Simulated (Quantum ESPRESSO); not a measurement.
# Sn K ELNES/XANES of SnP (Fm-3m) from DFT, part 2 of 4

Aim: the near-edge shape at the Sn K edge of SnP (Fm-3m), and what the core hole does to it.

Quantum ESPRESSO 7.5; X-ray absorption near-edge structure, plane-wave PAW LDA, one-electron final states by a Lanczos continued fraction.

So far. Step 2 (Ground state of the crystal): The mesh shows no gap, so the system is treated as a metal and the core electron is put at the Fermi level (neutral cell). Step 3 (Spectrum without a core hole, Sn atom 1): Main maxima below 30 eV (height): 7.3 eV (1.10) and 17.5 eV (1.03). A K edge sees empty p states on the absorber.

**6. Supercell with XCH, Sn atom 1**

Level of this step: plane-wave PAW DFT, LDA, scalar-relativistic, self-consistent field (Quantum ESPRESSO).

The holes are 5.6 Å apart. The excited electron is kept in the cell, where it fills the lowest empty states and screens the hole.

Input file scf.in:

```
&control
   calculation='scf', prefix='x', pseudo_dir='../pp', outdir='tmp', tprnfor=.true.
/
&system
   ibrav=0, nat=8, ntyp=3, nbnd=48
   ecutwfc=47, ecutrho=280
   occupations='smearing', smearing='mv', degauss=0.015
/
&electrons
   conv_thr=8.0e-08, electron_maxstep=120
   mixing_beta=0.5
/
ATOMIC_SPECIES
Sn0 1.0 Sn.lda-dn-kjpaw-1sch.UPF
Sn 1.0 Sn.lda-dn-kjpaw.UPF
P 1.0 P.lda-nl-kjpaw.UPF
CELL_PARAMETERS angstrom
  0.00000000 0.00000000 5.55867269
  5.55867269 0.00000000 0.00000000
  0.00000000 5.55867269 0.00000000
ATOMIC_POSITIONS crystal
Sn0  0.50000000 0.50000000 0.50000000
Sn   0.50000000 0.00000000 0.00000000
Sn   0.00000000 0.00000000 0.50000000
Sn   0.00000000 0.50000000 0.00000000
P    0.00000000 0.00000000 0.00000000
P    0.00000000 0.50000000 0.50000000
P    0.50000000 0.50000000 0.00000000
P    0.50000000 0.00000000 0.50000000
K_POINTS automatic
5 5 5 0 0 0
```

Command:

```sh
$ OMP_NUM_THREADS=1 mpirun --oversubscribe --bind-to none -np 4 pw.x -nk 4 -in scf.in > scf.out
```

Output:

```text
     [... banner and references ...]
[banner, memory and clock lines left out]
using ibrav=0 with symmetry is DISCOURAGED, use correct ibrav instead

     G-vector sticks info

     bravais-lattice index     =            0
     lattice parameter (alat)  =      10.5044  a.u.
     unit-cell volume          =    1159.0706 (a.u.)^3
     number of atoms/cell      =            8
     number of atomic types    =            3
     number of electrons       =        77.00
     number of Kohn-Sham states=           48
     kinetic-energy cutoff     =      47.0000  Ry
     charge density cutoff     =     280.0000  Ry
     scf convergence threshold =      8.0E-08
     mixing beta               =       0.5000
     number of iterations used =            8  plain     mixing
     Exchange-correlation= SLA  PZ   NOGX NOGC
                           (   1   1   0   0   0   0   0)

     celldm(1)=  10.504369  celldm(2)=   0.000000  celldm(3)=   0.000000
     celldm(4)=   0.000000  celldm(5)=   0.000000  celldm(6)=   0.000000

     crystal axes: (cart. coord. in units of alat)
               a(1) = (   0.000000   0.000000   1.000000 )
               a(2) = (   1.000000   0.000000   0.000000 )
               a(3) = (   0.000000   1.000000   0.000000 )

     reciprocal axes: (cart. coord. in units 2 pi/alat)
               b(1) = (  0.000000  0.000000  1.000000 )
               b(2) = (  1.000000  0.000000  0.000000 )
               b(3) = (  0.000000  1.000000  0.000000 )

     PseudoPot. #1 for Sn:     Pseudo is Projector augmented-wave + core cor, Zval = 15.0

     PseudoPot. #2 for Sn:     Pseudo is Projector augmented-wave + core cor, Zval = 14.0

[...]
Davidson diagonalization with overlap
     ethr =  1.08E-10,  avg # of iterations =  2.6

     End of self-consistent calculation

          k = 0.0000 0.0000 0.0000 (  6355 PWs)   bands (ev):

   -19.4081 -19.4081 -19.3979 -19.3979 -19.3979 -11.2474 -11.2322 -11.2322
   -11.1935 -11.1935 -11.1935 -11.1789 -11.1789 -11.1784 -11.1706 -11.1706
   -11.1706 -11.1356 -11.1356 -11.1356  -3.2368  -0.2095   0.0531   0.0531
     3.3211   3.8800   3.8800   3.8800   4.8315   4.8315   6.3765   6.3765
     6.3765   6.7187   6.7187   6.7187   8.0040   8.8228   8.8228   8.8228
    12.5751  12.5751  12.5751  15.3786  15.3786  15.3786  15.8318  17.2980

     [... bands of 9 further k-points ...]

     the Fermi energy is    10.2960 ev

!    total energy              =   -1931.23720491 Ry
     total all-electron energy =    -49951.439326 Ry
     estimated scf accuracy    <          8.0E-09 Ry
     smearing contrib. (-TS)   =      -0.00208209 Ry
     internal energy E=F+TS    =   -1931.23512282 Ry

     The total energy is F=E-TS. E is the sum of the following terms:
     one-electron contribution =    -221.18701051 Ry
     hartree contribution      =     167.05912927 Ry
     xc contribution           =    -208.97951989 Ry
     ewald contribution        =    -457.46481804 Ry
     one-center paw contrib.   =   -1210.66290365 Ry

     convergence has been achieved in   9 iterations

     Forces acting on atoms (cartesian axes, Ry/au):

     atom    1 type  1   force =     0.00000000    0.00000000    0.00000000
     atom    2 type  2   force =     0.00000000    0.00000000    0.00000000
     atom    3 type  2   force =     0.00000000    0.00000000    0.00000000
[...]
atom    7 type  3   force =     0.00000000    0.00000000    0.00000000
     atom    8 type  3   force =     0.00000000    0.00000000    0.00000000

     Total force =     0.000000     Total SCF correction =     0.000000

     XML data file, charge density, pseudopotentials, collected wavefunctions
```

Wall time 17 s (4 MPI ranks of Intel Xeon Platinum 8488C (Sapphire Rapids), shared host); peak memory 0.21 GiB; 67 s of CPU time.

Energy with the hole: -679623.954 eV, cores included.

**7. Spectrum with XCH, Sn atom 1**

The Lanczos recursion gives the spectrum without computing empty bands; each polarisation needs a run of its own on the full k mesh. xe0 is set between filled and empty states, and states below it are cut, here at the Fermi level, which holds the excited electron. The file of filecore holds the core orbital, taken from the hole-free data set.

Input file xspectra.in:

```
&input_xspectra
   calculation='xanes_dipole', edge='K'
   prefix='x', outdir='tmp', xiabs=1, xe0=10.296
   xonly_plot=.false., x_save_file='xanes.sav'
   xniter=3000, xcheck_conv=20, xerror=0.005
   xcoordcrys=.false., xepsilon(1)=1, xepsilon(2)=0, xepsilon(3)=0
/
&plot
   xnepoint=501, xemin=-10, xemax=70, terminator=.true., cut_occ_states=.true.
   xgamma=0.4
/
&pseudos
   filecore='../Sn.wfc'
/
&cut_occ
   cut_desmooth=0.1, cut_stepl=0.05, cut_stepu=0.05, cut_ierror=1e-5
/
4 4 4 0 0 0
```

Command:

```sh
$ OMP_NUM_THREADS=1 mpirun --oversubscribe --bind-to none -np 4 xspectra.x -nk 4 -in xspectra.in > xspectra.out
```

Output:

```text
     [... banner and references ...]
Reading input_file

     calculation: xanes_dipole

     xepsilon  [cartesian coordinates]:   1.000000   0.000000   0.000000

     xonly_plot: FALSE
        => complete calculation: Lanczos + spectrum plot

     filecore (core-wavefunction file): ../Sn.wfc

     main plot parameters:
        cut_occ_states: TRUE
        gamma_mode:  constant
        -> using xgamma [eV]:  0.40
        xemin [eV]: -10.00
        xemax [eV]:  70.00
        xnepoint:  501
        xe0 [eV]:  10.296000 (energy zero read in input file)

     WARNING: variable ef_r is obsolete

                      Reading SCF save directory: x.save

     tmp/x.save/

     Exchange-correlation= PZ
                           (   1   1   0   0   0   0   0)

     G-vector sticks info

                           Getting the Fermi energy

     From SCF save directory:
        ehomo [eV]:   10.6507 (highest occupied level)
        elumo [eV]:   10.6948 (lowest occupied level)
        ef    [eV]:   10.6507

     -> ef (in eV) will be written in x_save_file

                           Energy zero of the spectrum

     -> ef will NOT be used as energy zero of the spectrum
       (because xe0 read in input file)

     G-vector sticks info

     bravais-lattice index     =            0
     lattice parameter (alat)  =      10.5044  a.u.
     unit-cell volume          =    1159.0706 (a.u.)^3
     number of atoms/cell      =            8
     number of atomic types    =            3
     number of electrons       =        77.00
     number of Kohn-Sham states=           48
     kinetic-energy cutoff     =      47.0000  Ry
     charge density cutoff     =     280.0000  Ry
     Exchange-correlation= PZ
                           (   1   1   0   0   0   0   0)

     celldm(1)=  10.504369  celldm(2)=   0.000000  celldm(3)=   0.000000
     celldm(4)=   0.000000  celldm(5)=   0.000000  celldm(6)=   0.000000

     crystal axes: (cart. coord. in units of alat)
               a(1) = (   0.000000   0.000000   1.000000 )
               a(2) = (   1.000000   0.000000   0.000000 )
               a(3) = (   0.000000   1.000000   0.000000 )

     reciprocal axes: (cart. coord. in units 2 pi/alat)
               b(1) = (  0.000000  0.000000  1.000000 )
               b(2) = (  1.000000  0.000000  0.000000 )
               b(3) = (  0.000000  1.000000  0.000000 )

     PseudoPot. #1 for Sn:     Pseudo is Projector augmented-wave + core cor, Zval = 15.0

     PseudoPot. #2 for Sn:     Pseudo is Projector augmented-wave + core cor, Zval = 14.0

     ../pp/P.lda-nl-kjpaw.UPF
     Pseudo is Projector augmented-wave + core cor, Zval =  5.0
     Shape of augmentation charge: PSQ
     Using radial grid of 1147 points,  4 beta functions with:
                l(1) =   0
                l(2) =   0
                l(3) =   1
                l(4) =   1
     Q(r) pseudized with 0 coefficients

     atomic species   valence    mass     pseudopotential
     Sn0              15.00     1.00000     Sn( 1.00)
     Sn               14.00     1.00000     Sn( 1.00)
     P                 5.00     1.00000     P ( 1.00)

     48 Sym. Ops., with inversion, found

   Cartesian axes

     site n.     atom                  positions (alat units)
         1        Sn0    tau(   1) = (   0.5000000   0.5000000   0.5000000  )
         2        Sn     tau(   2) = (   0.0000000   0.0000000   0.5000000  )
         3        Sn     tau(   3) = (   0.0000000   0.5000000   0.0000000  )
         4        Sn     tau(   4) = (   0.5000000   0.0000000   0.0000000  )
         5        P      tau(   5) = (   0.0000000   0.0000000   0.0000000  )
         6        P      tau(   6) = (   0.5000000   0.5000000   0.0000000  )
         7        P      tau(   7) = (   0.5000000   0.0000000   0.5000000  )
         8        P      tau(   8) = (   0.0000000   0.5000000   0.5000000  )

     number of k points=    64  Marzari-Vanderbilt smearing, width (Ry)=  0.0150
                       cart. coord. in units 2pi/alat
[...]
k(    4) = (   0.0000000   0.7500000   0.0000000), wk =   0.0312500
        k(    5) = (   0.2500000   0.0000000   0.0000000), wk =   0.0312500
[...]
k(   62) = (   0.7500000   0.2500000   0.7500000), wk =   0.0312500
        k(   63) = (   0.7500000   0.5000000   0.7500000), wk =   0.0312500
        k(   64) = (   0.7500000   0.7500000   0.7500000), wk =   0.0312500

     Dense  grid:    91911 G-vectors     FFT dimensions: (  60,  60,  60)

     Smooth grid:    50541 G-vectors     FFT dimensions: (  45,  45,  45)

     The potential is recalculated from file :
     tmp/x.save/charge-density

     Starting wfcs are   52 atomic wfcs
     Checking if some PAW data can be deallocated...

               Reading core wavefunction file for the absorbing atom

     ../Sn.wfc successfully read

                              Attributing the PAW radii
                     for the absorbing atom [units: Bohr radius]

        PAW proj 1: r_paw(l= 0)= 3.00  (1.5*r_cut)
        PAW proj 2: r_paw(l= 0)= 3.00  (1.5*r_cut)
        PAW proj 3: r_paw(l= 1)= 3.45  (1.5*r_cut)
        PAW proj 4: r_paw(l= 1)= 3.45  (1.5*r_cut)
        PAW proj 5: r_paw(l= 2)= 2.40  (1.5*r_cut)
        PAW proj 6: r_paw(l= 2)= 2.40  (1.5*r_cut)

        NB: The calculation will not necessary use all these r_paw values.
            - For a edge in the electric-dipole approximation,
              only the r_paw(l=1) values are used.
            - For a K edge in the electric-quadrupole approximation,
              only the r_paw(l=2) values are used.

            - For a L2 or L3 edge in the electric-quadrupole approximation,

              all projectors (s, p and d) are used.

                          Starting XANES calculation
                     in the electric dipole approximation

     Method of calculation based on the Lanczos recursion algorithm
        - STEP 1: Construction of a kpoint-dependent Lanczos basis,
          in which the Hamiltonian is tridiagonal (each 'iter'
          corresponds to the calculation of one more Lanczos vector)
        - STEP 2: Calculation of the cross-section as a continued fraction
          averaged over the k-points.

     ... Begin STEP 1 ...

        Radial transition matrix element(s) used in the calculation of the
        initial vector of the Lanczos basis (|tilde{phi}_abs> normalized)
        | For PAW proj. (l=1) #1: radial matrix element =   0.001160904
        | For PAW proj. (l=1) #2: radial matrix element =   0.002120382

NB: the    16 k-point are not all listed below because npool=  4
        |-------------------------------------------------------------
        ! k-point #     1:  ( 0.0000,  0.0000,  0.0000),  0.0312,   1
        |-------------------------------------------------------------
 okvan= T
        |   Norm of the initial Lanczos vector: 0.15720774E-02
        |   Estimated error at iter     20:   1.00678313
        |   Estimated error at iter     40:   0.63982122
        |   Estimated error at iter     60:   0.38075760
        |   Estimated error at iter     80:   0.41829286
        |   Estimated error at iter    100:   0.17139289
[...]
!   => CONVERGED at iter    180 with error=  0.00043677
        |-------------------------------------------------------------
        ! k-point #     2:  ( 0.0000,  0.2500,  0.0000),  0.0312,   1
        |-------------------------------------------------------------
 okvan= T
        |   Norm of the initial Lanczos vector: 0.15720755E-02
[...]
!   => CONVERGED at iter    420 with error=  0.00281965
        |-------------------------------------------------------------
     [... 13 further k-points ...]
        ! k-point #    16:  ( 0.7500,  0.7500,  0.0000),  0.0312,   1
        |-------------------------------------------------------------
 okvan= T
        |   Norm of the initial Lanczos vector: 0.15720748E-02
[...]
|   Estimated error at iter    500:   0.01433806
        |   Estimated error at iter    520:   0.00649198
        |   Estimated error at iter    540:   0.00697932
        !   => CONVERGED at iter    560 with error=  0.00348016

     Results of STEP 1 successfully written in x_save_file
     x_save_file name:
     ->  xanes.sav
     x_save_file version:  2

     ... End STEP 1 ...

     ... Begin STEP 2 ...

     The spectrum is calculated using the following parameters:
        xe0 [eV]:   10.2960
        the occupied states are elimintate from the spectrum
        xemin [eV]: -10.00
        xemax [eV]:  70.00
        xnepoint:  501
        constant broadening parameter [eV]:    0.400
        Core level energy [eV]: -0.2920E+05
         (from electron binding energy of neutral atoms in X-ray data booklet)

     Cross-section successfully written in xanes.dat

     ... End STEP 2 ...

                                END JOB XSpectra
```

Run time: 31 s. Hardware: 4 MPI ranks; peak memory 0.15 GiB; 2 min of CPU time.

The Sn K spectrum, Sn atom 1, excited-electron core hole (neutral cell) (energy from the energy zero of the input (xe0, at the border of filled and empty states); intensity scaled to a mean of 1 over the first 20 eV; folded afterwards to Lorentzian half width 4.25 eV; the points at xe0, where the cut of filled states can leave a spike, are interpolated):

| E (eV) | intensity |
| --- | --- |
| -2.0 | 0.47 |
| -1.5 | 0.52 |
| -1.0 | 0.57 |
| -0.5 | 0.63 |
| 0.0 | 0.69 |
| 0.5 | 0.75 |
| 1.0 | 0.81 |
| 1.5 | 0.87 |
| 2.0 | 0.93 |
| 2.5 | 0.98 |
| 3.0 | 1.02 |
| 3.5 | 1.05 |
| 4.0 | 1.08 |
| 4.5 | 1.09 |
| 5.0 | 1.10 |
| 5.5 | 1.10 |
| 6.0 | 1.10 |
| 6.5 | 1.09 |
| 7.0 | 1.07 |
| 7.5 | 1.06 |
| 8.0 | 1.04 |
| 8.5 | 1.03 |
| 9.0 | 1.02 |
| 9.5 | 1.01 |
| 10.0 | 1.00 |
| 10.5 | 1.00 |
| 11.0 | 1.00 |
| 11.5 | 1.00 |
| 12.0 | 0.99 |
| 12.5 | 0.99 |
| 13.0 | 1.00 |
| 13.5 | 1.00 |
| 14.0 | 1.00 |
| 14.5 | 1.00 |
| 15.0 | 1.00 |
| 15.5 | 1.01 |
| 16.0 | 1.01 |
| 16.5 | 1.01 |
| 17.0 | 1.01 |
| 17.5 | 1.00 |
| 18.0 | 1.00 |
| 18.5 | 0.99 |
| 19.0 | 0.98 |
| 19.5 | 0.97 |
| 20.0 | 0.96 |
| 20.5 | 0.95 |
| 21.0 | 0.95 |
| 21.5 | 0.94 |
| 22.0 | 0.94 |
| 22.5 | 0.94 |
| 23.0 | 0.94 |
| 23.5 | 0.95 |
| 24.0 | 0.96 |
| 24.5 | 0.97 |
| 25.0 | 0.98 |
| 25.5 | 1.00 |
| 26.0 | 1.01 |
| 26.5 | 1.03 |
| 27.0 | 1.04 |
| 27.5 | 1.05 |
| 28.0 | 1.06 |
| 28.5 | 1.07 |
| 29.0 | 1.07 |
| 29.5 | 1.08 |
| 30.0 | 1.09 |
| 30.5 | 1.09 |
| 31.0 | 1.10 |
| 31.5 | 1.10 |
| 32.0 | 1.11 |

Main maxima below 30 eV (height): 5.4 eV (1.10). 

**8. Spectrum with XCH, other settings, Sn atom 1**

A test of how far the spectrum depends on this setting.

Changed against the first core-hole run: k mesh from sound to coarse.

xspectra.in: that of step 7 with these lines changed.

```diff
@@ -17,2 +17,2 @@
 /
-4 4 4 0 0 0
+3 3 3 0 0 0
```

Output:

```text
     [... banner and references ...]
Reading input_file

     calculation: xanes_dipole

     xepsilon  [cartesian coordinates]:   1.000000   0.000000   0.000000

     xonly_plot: FALSE
        => complete calculation: Lanczos + spectrum plot

     filecore (core-wavefunction file): ../Sn.wfc

     main plot parameters:
        cut_occ_states: TRUE
        gamma_mode:  constant
        -> using xgamma [eV]:  0.40
        xemin [eV]: -10.00
        xemax [eV]:  70.00
        xnepoint:  501
        xe0 [eV]:  10.296000 (energy zero read in input file)

[...]
x_save_file name:
     ->  xanes.sav
     x_save_file version:  2

     ... End STEP 1 ...

     ... Begin STEP 2 ...

     The spectrum is calculated using the following parameters:
        xe0 [eV]:   10.2960
        the occupied states are elimintate from the spectrum
        xemin [eV]: -10.00
        xemax [eV]:  70.00
        xnepoint:  501
        constant broadening parameter [eV]:    0.400
        Core level energy [eV]: -0.2920E+05
         (from electron binding energy of neutral atoms in X-ray data booklet)

     Cross-section successfully written in xanes.dat

     ... End STEP 2 ...

                                END JOB XSpectra
```

Elapsed: 15 s, on 4 MPI ranks; peak memory 0.15 GiB; 60 s of CPU time.

These settings depart from the first run's and aren't meant as converged.

Against the first run the r.m.s. difference is 3 %. The highest intensity below 24 eV goes from 5.4 eV (1.10) to 5.2 eV (1.11).

```csv
E (eV),first run,this run
-2.0,0.47,0.53
-0.5,0.63,0.71
1.0,0.81,0.89
2.5,0.98,1.02
4.0,1.08,1.09
5.5,1.10,1.11
7.0,1.07,1.08
8.5,1.03,1.02
10.0,1.00,0.99
11.5,1.00,0.97
13.0,1.00,0.98
14.5,1.00,0.99
16.0,1.01,0.99
17.5,1.00,0.98
19.0,0.98,0.95
20.5,0.95,0.93
22.0,0.94,0.92
23.5,0.95,0.94
25.0,0.98,0.97
26.5,1.03,0.99
28.0,1.06,1.02
29.5,1.08,1.05
31.0,1.10,1.08
```

(Continued in part 3 of 4.)

[Banner, clock and machine lines of the logs are left out without a mark of their own.]

[Logs are printed without paths, hosts, clocks, repeated set-up lines and the standing remarks that a program may print on its own settings, such as how far it seeks lower states.]

[Hosts, paths, dates, database ids (printed as entryN), source tags and the programs' standing remarks are cut or masked in the printed files.]

[Lists of maxima count a maximum above −3 eV only where it reaches 4 % of the highest in the window and stands out from its surroundings by 2 % of it (1.5 % where it reaches 55 %); shoulders and weaker maxima are passed over, and of the rest the first, up to two pre-edge ones and the few strongest are named.]
